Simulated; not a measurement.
# I_C in SiC (P6_3mc), charge +2

One charge state (+2) of a substitutional impurity in SiC (P6_3mc), run in a cell of 108 host atoms with 1 C taken out and 1 I put in.

Program: an electronic-structure code. Level of theory: plane-wave PAW DFT, r2SCAN; relaxation and single points of a defect supercell at fixed charge in a uniform background. Results are calculated unless marked as measured.

## 1. Set-up

The cell holds 108 atoms: 54 Si, 53 C and 1 I. Its edges and angles: a = 9.236 Å, b = 9.236 Å, c = 15.108 Å, α = 90.0°, β = 90.0°, γ = 120.0°. It derives from SiC (space group P6_3mc). Nearest the centre at fractional (0.556, 0.444, 0.542): I59 at 0.00 Å, Si89 at 1.89 Å, Si53 at 1.89 Å, Si101 at 1.89 Å, Si51 at 1.89 Å, C23 at 3.08 Å, C47 at 3.08 Å, C11 at 3.08 Å. The cell carries charge +2.

Screening for the image-charge correction: ε∞ = (7.09, 7.09, 7.35), ε0 = (10.43, 10.43, 10.95), computed on the host (DFPT, PBEsol, on the r2SCAN cell), and a cell off the functional's own equilibrium shifts the ionic part.

The cell's shortest repeat is 9.2 Å.

The total moment is held at 1 μB.

## 2. Geometry, r2SCAN

Each atom starts 0.05 Å or so off its site in a random direction: a symmetric start keeps its symmetry, and would miss off-centre moves and Jahn–Teller distortions. Forces are taken at one point at (¼, ¼, ¼). The cell holds 2 electrons fewer than the neutral one, with a uniform background that keeps it neutral on the whole. The electron count is odd, so at least one spin is unpaired; this run locks the moment at 1 μB.

qp2_M1.relax/input.yaml

```yaml
crystal:
  lattice:
    - [9.23599493, 0.0, 0.0]
    - [-4.61799746, 7.99860624, 0.0]
    - [0.0, 0.0, 15.1078644]
  atoms:
    - { symbol: Si, position: [0.11111111, 0.22222222, 0.8329854] }
    - { symbol: Si, position: [0.22222222, 0.11111111, 0.3329854] }
    - { symbol: Si, position: [0.22222222, 0.11111111, 0.66650102] }
[... 1 atom line left out ...]
    - { symbol: Si, position: [0.0, 0.0, 0.49972248] }
[... 3 atom lines left out ...]
    - { symbol: C, position: [0.11111111, 0.22222222, 0.70799668] }
[... 1 atom line left out ...]
    - { symbol: C, position: [0.22222222, 0.11111111, 0.54152848] }
[... 2 atom lines left out ...]
    - { symbol: Si, position: [0.22222222, 0.44444444, 0.3329854] }
    - { symbol: Si, position: [0.22222222, 0.44444444, 0.66650102] }
[... 1 atom line left out ...]
    - { symbol: Si, position: [0.0, 0.33333333, 0.49972248] }
[... 5 atom lines left out ...]
    - { symbol: C, position: [0.22222222, 0.44444444, 0.54152848] }
[... 5 atom lines left out ...]
    - { symbol: Si, position: [0.0, 0.66666667, 0.49972248] }
[... 2 atom lines left out ...]
    - { symbol: C, position: [0.0, 0.66666667, 0.37436694] }
[... 4 atom lines left out ...]
    - { symbol: Si, position: [0.44444444, 0.22222222, 0.8329854] }
    - { symbol: Si, position: [0.55555556, 0.11111111, 0.3329854] }
    - { symbol: Si, position: [0.55555556, 0.11111111, 0.66650102] }
[... 1 atom line left out ...]
    - { symbol: Si, position: [0.33333333, 0.0, 0.49972248] }
[... 2 atom lines left out ...]
    - { symbol: C, position: [0.33333333, 0.0, 0.37436694] }
    - { symbol: C, position: [0.44444444, 0.22222222, 0.70799668] }
[... 1 atom line left out ...]
    - { symbol: C, position: [0.55555556, 0.11111111, 0.54152848] }
[... 1 atom line left out ...]
    - { symbol: Si, position: [0.44444444, 0.55555556, 0.8329854] }
    - { symbol: Si, position: [0.55555556, 0.44444444, 0.3329854] }
    - { symbol: Si, position: [0.55555556, 0.44444444, 0.66650102] }
[... 1 atom line left out ...]
    - { symbol: Si, position: [0.33333333, 0.33333333, 0.49972248] }
[... 2 atom lines left out ...]
    - { symbol: C, position: [0.33333333, 0.33333333, 0.37436694] }
    - { symbol: C, position: [0.44444444, 0.55555556, 0.70799668] }
[... 1 atom line left out ...]
    - { symbol: I, position: [0.55555556, 0.44444444, 0.54152848] }
[... 2 atom lines left out ...]
    - { symbol: Si, position: [0.55555556, 0.77777778, 0.3329854] }
    - { symbol: Si, position: [0.55555556, 0.77777778, 0.66650102] }
[... 1 atom line left out ...]
    - { symbol: Si, position: [0.33333333, 0.66666667, 0.49972248] }
[... 2 atom lines left out ...]
    - { symbol: C, position: [0.33333333, 0.66666667, 0.37436694] }
[... 2 atom lines left out ...]
    - { symbol: C, position: [0.55555556, 0.77777778, 0.54152848] }
[... 5 atom lines left out ...]
    - { symbol: Si, position: [0.66666667, 0.0, 0.49972248] }
[... 3 atom lines left out ...]
    - { symbol: C, position: [0.77777778, 0.22222222, 0.70799668] }
[... 3 atom lines left out ...]
    - { symbol: Si, position: [0.77777778, 0.55555556, 0.8329854] }
    - { symbol: Si, position: [0.88888889, 0.44444444, 0.3329854] }
    - { symbol: Si, position: [0.88888889, 0.44444444, 0.66650102] }
[... 1 atom line left out ...]
    - { symbol: Si, position: [0.66666667, 0.33333333, 0.49972248] }
[... 2 atom lines left out ...]
    - { symbol: C, position: [0.66666667, 0.33333333, 0.37436694] }
    - { symbol: C, position: [0.77777778, 0.55555556, 0.70799668] }
[... 1 atom line left out ...]
    - { symbol: C, position: [0.88888889, 0.44444444, 0.54152848] }
[... 2 atom lines left out ...]
    - { symbol: Si, position: [0.88888889, 0.77777778, 0.3329854] }
    - { symbol: Si, position: [0.88888889, 0.77777778, 0.66650102] }
[... 1 atom line left out ...]
    - { symbol: Si, position: [0.66666667, 0.66666667, 0.49972248] }
[... 2 atom lines left out ...]
    - { symbol: C, position: [0.66666667, 0.66666667, 0.37436694] }
    - { symbol: C, position: [0.77777778, 0.88888889, 0.70799668] }
[... 1 atom line left out ...]
    - { symbol: C, position: [0.88888889, 0.77777778, 0.54152848] }
    - { symbol: C, position: [0.77777778, 0.88888889, 0.04152848] }
  host:
    repeats: [3, 3, 1]
    atoms:
      - { symbol: Si, position: [0.33333333, 0.66666667, 0.8329854] }
      - { symbol: Si, position: [0.66666667, 0.33333333, 0.3329854] }
      # ... 10 more atoms of the perfect host
total_charge: 2
basis:
  ecutwfc: 500
  xc_grid: 2
hamiltonian:
  xc: r2scan
  pseudopotentials: { kind: paw, paw: { folder: soft_1 } }
kpoints:
  mp_grid: { grid: [1, 1, 1], shift: [0.25, 0.25, 0.25] }
magnetization:
  spin_polarized: true
  initial_magnetization: 1
  spin_locking: { lock_magnetization: hard }
scf:
  occupations: { method: fixed }
  max_iter: 60
output:
  forces: true
  charged_corrections:
    epsilon: [7.09, 7.09, 7.35]
    static_epsilon: [10.43, 10.43, 10.95]
    defect_position: [0.555556, 0.444444, 0.541528]
relax:
  f_tol: 0.02
  max_steps: 80
  random_displacement: { amplitude: 0.05, seed: 9514 }
checkpoint:
  write: "../qp2_M1.relax.run"
  compress: false
  write_wavefunctions: true
  write_every: 100000
```

On the command line:

```console
$ dft run input.yaml --threads 4 --pin off --max-ram 15073MiB --backend cpu --events-out ev --progress --plain --runs-dir out
```

Numbers of over 12 decimals in the logs are rounded to 6 here.

Output:

```text
[... repeated set-up lines and file paths are left out, and long positions are rounded to six places ...]
Warning: This run holds its total moment fixed (magnetization.spin_locking.lock_magnetization: hard) and mixes its density by anderson or broyden (scf.mixing.algorithm, typed or taken by auto). [...]
Engine: dft, x86_64-unknown-linux-gnu
Pseudopotentials: kind: paw
Pseudopotential: Si, paw, valence charge 4, recommended cutoff 500 eV (meta_gga), soft_1/Si.paw
Pseudopotential: C, paw, valence charge 4, recommended cutoff 500 eV (meta_gga), soft_1/C.paw
Pseudopotential: I, paw, valence charge 17, recommended cutoff 500 eV (meta_gga), soft_1/I.paw
Functional definition: r2SCAN
  parameter k0 = 0.174
  parameter k1 = 0.065
  parameter a1 = 4.9479
  exchange = r2scan_x(k0 = k0, k1 = k1, a1 = a1)
  correlation = r2scan_c
Crystal: 108 atoms, lattice volume = 1116.095 Å³
Basis set: ecut = 500 eV, 28399 PW (Γ), exchange–correlation on 144×144×240 points (8 copies of the dense FFT grid, shifted against one another)
Bands: 330, of which v1, the nominal top of the filled ones, is band 222 counted from 1 (221 counted from 0)
Symmetry: 1 space group operations
k-points: 1
Non-local potential: Si, projectors of the file, l = 0: 2, l = 1: 2, l = 2: 1
Non-local potential: C, projectors of the file, l = 0: 2, l = 1: 2, l = 2: 1
Non-local potential: I, projectors of the file, l = 0: 2, l = 1: 2, l = 2: 2, l = 3: 1
PAW form: soft (Blöchl's): semilocal exchange-correlation on the pseudo side does not see the compensation charge
PAW frozen core: Si, regenerated for the run's functional (the file was generated under x = pbe(κ = 0.804, μ = 0.219515), c = pbe(β = 0.066725))
PAW frozen core: C, regenerated for the run's functional (the file was generated under x = pbe(κ = 0.804, μ = 0.219515), c = pbe(β = 0.066725))
PAW frozen core: I, regenerated for the run's functional (the file was generated under x = pbe(κ = 0.804, μ = 0.219515), c = pbe(β = 0.066725))
PAW one-centre angular grid: Si, 302 points (default); XC on 160 Gauss nodes
PAW one-centre angular grid: C, 302 points (default); XC on 219 of its mesh's 2255 points in the sphere
PAW one-centre angular grid: I, 590 points (default); XC on 160 Gauss nodes
Initial density: superposition of atomic densities (chi_scale 0.1, normalization cell, long waves kept (reshape's long-wave potential 0.41 eV rms))
Starting moments: Σ|m| = 1 μB on 108 of 108 sites
Initial wavefunctions: pseudopotential atomic-orbital guess
Functional: x = r2scan, c = r2scan; τ floored in thin density (d = 2e-4 eV/Å³)
SCF iter   1: F=—  HF=-55486.685063 eV  |F-HF|=—  |Δ(HF+E_count)|=         —  Δρ=7.40e-2 (↑7.35e-2 ↓7.40e-2)  dr2=3.47e2  dr2_τ=7.58e0  dr2_m=4.64e-3  M=1.000 μB ∫|m|=1.001 μB  β_m=1.20  ethr=3.10e-3  ⟨swp⟩=5.0  Hψ=2246  notcnv=0  defer=208
preconditioner: auto → Resta (q_TF=auto, 2.339 Å⁻¹)  ε∞=3.8  [insulator: Δε(μ)=0.034 eV  Ē_g=13.793 eV  n_scr=244 (ndim 8)  ℏωp=23.1 eV  f_vac=0.000  ε∞_Penn≈3.8]
spin=Collinear: Resta preconditioning applied to the charge; magnetization (m = ρ↑ − ρ↓) channel mixes plain (no charge-response kernel on spin).
SCF iter   2: F=—  HF=-55420.085351 eV  |F-HF|=—  |Δ(HF+E_count)|=    6.66e1  Δρ=4.28e-2 (↑4.28e-2 ↓4.28e-2)  dr2=1.09e2  dr2_τ=4.16e-1  dr2_m=2.27e-2  M=1.000 μB ∫|m|=1.149 μB  β_m=1.20  ethr=3.10e-3  ⟨swp⟩=5.0  Hψ=1142  notcnv=0  defer=211  κ⁻¹=1.0e0(r=1)
SCF iter   3: F=—  HF=-55399.665864 eV  |F-HF|=—  |Δ(HF+E_count)|=    2.04e1  Δρ=1.63e-2 (↑1.63e-2 ↓1.63e-2)  dr2=8.33e0  dr2_τ=3.62e-2  dr2_m=1.71e-2  M=1.000 μB ∫|m|=1.455 μB  β_m=1.20  ethr=3.10e-3  ⟨swp⟩=6.0  Hψ=1163  notcnv=0  defer=212  κ⁻¹=5.6e-2(r=2)
SCF iter   4: F=—  HF=-55400.628957 eV  |F-HF|=—  |Δ(HF+E_count)|=   9.63e-1  Δρ=1.10e-2 (↑1.10e-2 ↓1.10e-2)  dr2=3.37e0  dr2_τ=1.58e-2  dr2_m=2.05e-3  M=1.000 μB ∫|m|=1.213 μB  β_m=1.20  ethr=1.88e-3  ⟨swp⟩=3.5  Hψ=1075  notcnv=0  defer=213  κ⁻¹=3.6e-3(r=3)
SCF iter   5: F=—  HF=-55401.144206 eV  |F-HF|=—  |Δ(HF+E_count)|=   5.15e-1  Δρ=1.92e-3 (↑1.88e-3 ↓1.92e-3)  dr2=2.79e-1  dr2_τ=1.89e-3  dr2_m=7.90e-3  M=1.000 μB ∫|m|=1.207 μB  β_m=1.20  ethr=7.61e-4  ⟨swp⟩=4.0  Hψ=1020  notcnv=0  defer=212  κ⁻¹=5.0e-4(r=4)
SCF iter   6: F=—  HF=-55401.141436 eV  |F-HF|=—  |Δ(HF+E_count)|=   2.77e-3  Δρ=1.07e-3 (↑1.05e-3 ↓1.07e-3)  dr2=5.88e-2  dr2_τ=2.80e-4  dr2_m=9.84e-5  M=1.000 μB ∫|m|=1.183 μB  β_m=1.20  ethr=6.30e-5  ⟨swp⟩=4.5  Hψ=918  notcnv=0  defer=213  κ⁻¹=1.5e-4(r=5)
SCF iter   7: F=—  HF=-55401.143581 eV  |F-HF|=—  |Δ(HF+E_count)|=   2.14e-3  Δρ=4.84e-4 (↑4.82e-4 ↓4.84e-4)  dr2=7.19e-3  dr2_τ=6.87e-5  dr2_m=8.85e-5  M=1.000 μB ∫|m|=1.191 μB  β_m=1.20  ethr=1.33e-5  ⟨swp⟩=5.0  Hψ=920  notcnv=0  defer=213  κ⁻¹=2.9e-5(r=6)
SCF iter   8: F=—  HF=-55401.144401 eV  |F-HF|=—  |Δ(HF+E_count)|=   8.19e-4  Δρ=3.36e-4 (↑3.36e-4 ↓3.32e-4)  dr2=3.03e-3  dr2_τ=2.22e-5  dr2_m=1.66e-5  M=1.000 μB ∫|m|=1.183 μB  β_m=1.20  ethr=1.62e-6  ⟨swp⟩=2.5  Hψ=931  notcnv=0  defer=213  κ⁻¹=3.6e-6(r=7)
SCF iter   9: F=—  HF=-55401.145512 eV  |F-HF|=—  |Δ(HF+E_count)|=   1.11e-3  Δρ=7.46e-5 (↑7.46e-5 ↓7.39e-5)  dr2=4.28e-4  dr2_τ=1.49e-6  dr2_m=4.57e-6  M=1.000 μB ∫|m|=1.181 μB  β_m=1.20  ethr=6.83e-7  ⟨swp⟩=2.5  Hψ=893  notcnv=0  defer=213  κ⁻¹=4.9e-7(r=8)
SCF iter  10: F=—  HF=-55401.145540 eV  |F-HF|=—  |Δ(HF+E_count)|=   2.74e-5  Δρ=3.26e-5 (↑3.04e-5 ↓3.26e-5)  dr2=4.22e-5  dr2_τ=2.29e-7  dr2_m=1.06e-6  M=1.000 μB ∫|m|=1.180 μB  β_m=1.20  ethr=9.66e-8  ⟨swp⟩=3.0  Hψ=906  notcnv=0  defer=213  κ⁻¹=2.6e-7(r=8)
SCF iter  11: F=—  HF=-55401.145539 eV  |F-HF|=—  |Δ(HF+E_count)|=   4.65e-7  Δρ=1.57e-5 (↑1.57e-5 ↓1.55e-5)  dr2=8.95e-6  dr2_τ=3.55e-8  dr2_m=8.11e-8  M=1.000 μB ∫|m|=1.180 μB  β_m=1.20  ethr=2.26e-9  ⟨swp⟩=5.5  Hψ=2028  notcnv=0  κ⁻¹=1.1e-6(r=8)
SCF iter  12: F=-55401.145538 eV  HF=-55401.145538 eV  |F-HF|=1.74e-7  |Δ(HF+E_count)|=   1.08e-6  Δρ=7.14e-6 (↑6.29e-6 ↓7.14e-6)  dr2=1.45e-6  dr2_τ=1.09e-8  dr2_m=3.90e-8  M=1.000 μB ∫|m|=1.180 μB  ethr=2.02e-9  ⟨swp⟩=4.5  Hψ=1880  notcnv=0
SCF 1 converged in 12 iterations: F = -55401.145538 eV  dr2 = 1.45e-6
  greatest PAW one-centre occupation: 1.000 electrons in one spin orbital (limit 2), on the I atom at site 58 (counted from 0), in its partial waves of l = 2
relax step   1: F+E_penalty+E_count = -55401.14553842 eV  Δ(F+E_penalty+E_count) = +0.000e0 eV  max|allowed force component| = 3.151e1 eV/Å  Δτ_max = 0.0000 Å  (12 SCF iters, dr2 threshold 1.00e-5 eV, accepted)
[... the SCF cycles and remarks between the steps are left out from here to the last step ...]
[...]
SCF iter   3: F=—  HF=-55425.489450 eV  |F-HF|=—  |Δ(HF+E_count)|=   3.33e-5  Δρ=2.99e-5 (↑2.74e-5 ↓2.99e-5)  dr2=4.18e-5  dr2_τ=5.46e-8  dr2_m=8.32e-8  M=1.000 μB ∫|m|=1.176 μB  β_m=1.20  ethr=2.67e-8  ⟨swp⟩=2.0  Hψ=744  notcnv=0  defer=213  κ⁻¹=2.6e-1(r=2)
SCF iter   4: F=—  HF=-55425.489011 eV  |F-HF|=—  |Δ(HF+E_count)|=   4.39e-4  Δρ=1.16e-5 (↑1.09e-5 ↓1.16e-5)  dr2=4.78e-6  dr2_τ=2.15e-8  dr2_m=3.53e-7  M=1.000 μB ∫|m|=1.176 μB  β_m=1.20  ethr=9.44e-9  ⟨swp⟩=2.5  Hψ=901  notcnv=0  defer=213  κ⁻¹=2.8e-2(r=3)
SCF iter   5: F=—  HF=-55425.489013 eV  |F-HF|=—  |Δ(HF+E_count)|=   2.02e-6  Δρ=7.39e-6 (↑7.32e-6 ↓7.39e-6)  dr2=2.52e-6  dr2_τ=5.18e-9  dr2_m=2.69e-8  M=1.000 μB ∫|m|=1.176 μB  β_m=1.20  ethr=1.08e-9  ⟨swp⟩=2.5  Hψ=888  notcnv=0  defer=213  κ⁻¹=5.6e-3(r=4)
SCF iter   6: F=—  HF=-55425.489013 eV  |F-HF|=—  |Δ(HF+E_count)|=   2.53e-7  Δρ=2.44e-6 (↑2.39e-6 ↓2.44e-6)  dr2=1.90e-7  dr2_τ=8.08e-10  dr2_m=6.32e-9  M=1.000 μB ∫|m|=1.176 μB  β_m=1.20  ethr=5.69e-10  ⟨swp⟩=2.0  Hψ=890  notcnv=0  defer=213  κ⁻¹=4.3e-4(r=5)
SCF iter   7: F=—  HF=-55425.489013 eV  |F-HF|=—  |Δ(HF+E_count)|=   6.41e-8  Δρ=1.55e-6 (↑1.55e-6 ↓1.45e-6)  dr2=8.47e-8  dr2_τ=2.78e-10  dr2_m=1.97e-9  M=1.000 μB ∫|m|=1.176 μB  β_m=1.20  ethr=2.26e-11  ⟨swp⟩=4.0  Hψ=1779  notcnv=0  κ⁻¹=3.7e-4(r=6)
SCF iter   8: F=-55425.489013 eV  HF=-55425.489013 eV  |F-HF|=1.32e-9  |Δ(HF+E_count)|=   3.64e-8  Δρ=4.55e-7 (↑4.37e-7 ↓4.55e-7)  dr2=7.12e-9  dr2_τ=2.92e-11  dr2_m=1.18e-10  M=1.000 μB ∫|m|=1.176 μB  ethr=1.91e-11  ⟨swp⟩=4.0  Hψ=1777  notcnv=0
SCF 16 converged in 8 iterations: F = -55425.489013 eV  dr2 = 7.12e-9
relax step  16: F+E_penalty+E_count = -55425.48901343 eV  Δ(F+E_penalty+E_count) = -1.834e-4 eV  max|allowed force component| = 1.428e-2 eV/Å  Δτ_max = 0.0046 Å  (8 SCF iters, accepted)
NSCF: frozen V_eff on 1 k-points
the band table was solved once a step of the walk had ended and its energy, with any forces and stress, was formed, with the checks that follow a solve (3449 applications of the Hamiltonian). They found nothing against the state; [...]
iter 1 solved again at ethr=1.61e-12 eV; its pass at ethr=3.10e-3 eV (dr2=7.15e-9 eV) is discarded
SCF iter   1: F=—  HF=-55425.489013 eV  |F-HF|=—  |Δ(HF+E_count)|=         —  Δρ=4.55e-7 (↑4.37e-7 ↓4.55e-7)  dr2=7.12e-9  dr2_τ=2.92e-11  dr2_m=1.18e-10  M=1.000 μB ∫|m|=1.176 μB  β_m=1.20  ethr=1.61e-12  ⟨swp⟩=2.5  Hψ=2268  notcnv=0
SCF iter   2: F=-55425.489013 eV  HF=-55425.489013 eV  |F-HF|=1.09e-9  |Δ(HF+E_count)|=   1.41e-9  Δρ=3.24e-7 (↑3.23e-7 ↓3.24e-7)  dr2=3.72e-9  dr2_τ=1.23e-11  dr2_m=6.64e-12  M=1.000 μB ∫|m|=1.176 μB  ethr=1.61e-12  ⟨swp⟩=2.5  Hψ=1081  notcnv=0
SCF 17 converged in 2 iterations: F = -55425.489013 eV  dr2 = 3.72e-9
NSCF: frozen V_eff on 1 k-points
the band table was solved once a step of the walk had ended and its energy, with any forces and stress, was formed, with the checks that follow a solve (2166 applications of the Hamiltonian). They found nothing against the state; [...]
SCF converged after 2 iterations
Stability not checked: this state was not tested for a lower state beside it, because the mixer in use, unlike msr1, does not test its closes by its own steps (another_mixer; see scf.mixing.algorithm and scf.lower_state_search)
Magnetization: 1.0000 μB (222.0000 up, 221.0000 down)
Absolute magnetization: 1.1807 μB (∫|ρ↑−ρ↓|, with the PAW one-centre terms)
Spin contamination: 0.0065 ħ² per cell (⟨S²⟩ above its minimum at these occupations)
Per-site moments (μB) at R_I (Å): [(0.000474036, 0.773919), (0.00411217, 0.765360), (0.00203882, 0.770754), [... 105 left out ...]
Free energy (F): -55425.489013 eV
Harris-Foulkes:  -55425.489013 eV  (|F-HF|=1.09e-9)
Internal energy: -55425.489013 eV  (E = F + TS)
E sigma→0 (E₀):  -55425.489013 eV
Fermi energy:    11.266719 (↑ 11.266719, ↓ 9.459288) eV
--- Per-component energies (eV) ---
  E_band       = 1098.367638
  E_kinetic    = 7285.218973
  E_local      = -7295.392036  (includes V_loc(G=0)·N_el)
  E_nonlocal   = 2473.897158
  E_hartree    = 2790.756732
  E_xc         = -5524.911457
  E_vxc        = -6406.550900  (∫ρ·V_xc dr)
  E_paw        = -38178.996215  (= ΣΔE_a)
  E_vpaw       = -839.034920  (= ΣTr[D̂ρ^β])
  E_aug_tail   = 0.000129  (compensation charges beyond the density's cutoff)
  E_vtau       = 298.715684  (kinetic-family band-sum trace: ∫τ·v_τ [+ j·A + Jᵃ·Aᵃ] dr)
  E_ewald      = -16970.694985
  E_core_change = -5.367313  (= ΣΔE_core)
  E_smearing   = -0.000000  (= −TS)
  E_closure    = 0.000000  (closes the sum)
  E_deformation_potential = 36.768388  (in the stress; not in F)
  Σ components = -55425.489013   (vs F -55425.489013, Δ=0.00e0)
--- Forces (eV/Å), atoms counted from 1 ---
  atom   1  Si     0.00031836     0.00001280    -0.00129387
  atom   2  Si     0.00247879     0.00184718     0.00008747
  [... 8 atoms left out ...]
  atom  11  C      0.00199202    -0.00091714    -0.00204324
  [... 11 atoms left out ...]
  atom  23  C      0.00008278     0.00276604    -0.00095956
  [... 23 atoms left out ...]
  atom  47  C     -0.00138991    -0.00070178     0.00018051
  [... 3 atoms left out ...]
  atom  51  Si     0.00046712    -0.00433585     0.00690316
  [... 1 atom left out ...]
  atom  53  Si    -0.00305790    -0.00203473    -0.00146437
  [... 5 atoms left out ...]
  atom  59  I      0.00728391    -0.00311759    -0.01454140
  [... 11 atoms left out ...]
  atom  71  C      0.00108218    -0.00258486     0.00146366
  [... 17 atoms left out ...]
  atom  89  Si    -0.00068054    -0.00208458     0.00120256
  [... 11 atoms left out ...]
  atom 101  Si    -0.00227460    -0.00418678    -0.00500576
  [... 5 atoms left out ...]
  atom 107  C     -0.00022671     0.00165944    -0.00203398
  [... 1 atom left out ...]
  max |Σ_I F_I| component: 2.73e-2 eV/Å
--- Charged-cell corrections in eV (Makov–Payne, q = +2.000 e, ε = [10.430, 10.430, 10.950]) ---
  F (periodic)     = -55425.489013  (uncorrected; the corrections below are reported, never added to it)
  E_corr1          = +0.666091  (monopole, q²α_M/2ε̄L, of the cell on which ε is isotropic)
  F Makov-Payne    = -55424.822923  (F + E_corr1; no measured alignment; for a localised charge, not one spread in a band: unchecked)
  no potential alignment in this run, which stands beside a crystal: run the host's input off dft write-host-input, and read the two finished runs by dft place-levels (neither reads a slab, a wire or a sheet, whose cell leaves a vacuum)
--- Band table (eV) ---
  k-point 0 ↑: bands = ["-37.9327", "-37.9272", "-37.9043", "-37.9023", [... 322 left out ...] "18.4135", "18.4446", "18.4823", "18.5144"]
  k-point 0 ↓: bands = ["-37.9262", "-37.9217", "-37.8997", "-37.8963", [... 322 left out ...] "18.4277", "18.4604", "18.5017", "18.5242"]
--- Relaxed structure (16 steps of the walk, 14 accepted, 0 SCFs on fresh bases) ---
  F+E_penalty+E_count = -55425.48901343 eV   max|allowed force component| = 1.428e-2 eV/Å
  atoms:
    - { symbol: Si, position: [0.111420, 0.220822, 0.833988] }
    - { symbol: Si, position: [0.220532, 0.108167, 0.328520] }
    [... 8 atoms left out ...]
    - { symbol: C, position: [0.218316, 0.104759, 0.542286] }
    [... 11 atoms left out ...]
    - { symbol: C, position: [0.219330, 0.444848, 0.541693] }
    [... 23 atoms left out ...]
    - { symbol: C, position: [0.553766, 0.106658, 0.541691] }
    [... 3 atoms left out ...]
    - { symbol: Si, position: [0.555761, 0.443006, 0.702053] }
    [... 1 atom left out ...]
    - { symbol: Si, position: [0.277957, 0.303701, 0.488290] }
    [... 5 atoms left out ...]
    - { symbol: I, position: [0.559957, 0.455849, 0.542586] }
    [... 11 atoms left out ...]
    - { symbol: C, position: [0.552372, 0.780704, 0.543270] }
    [... 17 atoms left out ...]
    - { symbol: Si, position: [0.691476, 0.306967, 0.488523] }
    [... 11 atoms left out ...]
    - { symbol: Si, position: [0.706542, 0.744947, 0.484360] }
    [... 5 atoms left out ...]
    - { symbol: C, position: [0.895987, 0.780145, 0.543610] }
    [... 1 atom left out ...]
```

Elapsed: 8 min, on 4 threads of Intel Xeon 6975P-C (Granite Rapids), shared host; peak memory 5.5 GiB.

(Continued in part 2 of 2.)

[Logs are printed without paths, hosts, clocks, repeated set-up lines and the standing remarks that a program may print on its own settings, such as how far it seeks lower states.]

[Hosts, paths, dates, database ids (printed as entryN), source tags and the programs' standing remarks are cut or masked in the printed files.]

[A defect's name tells the site on which it was built; relaxed atoms can leave that site.]

[For some hosts the program warned that the k-mesh of the response run may be too coarse for force constants and the static dielectric constant; such warnings are not shown here.]
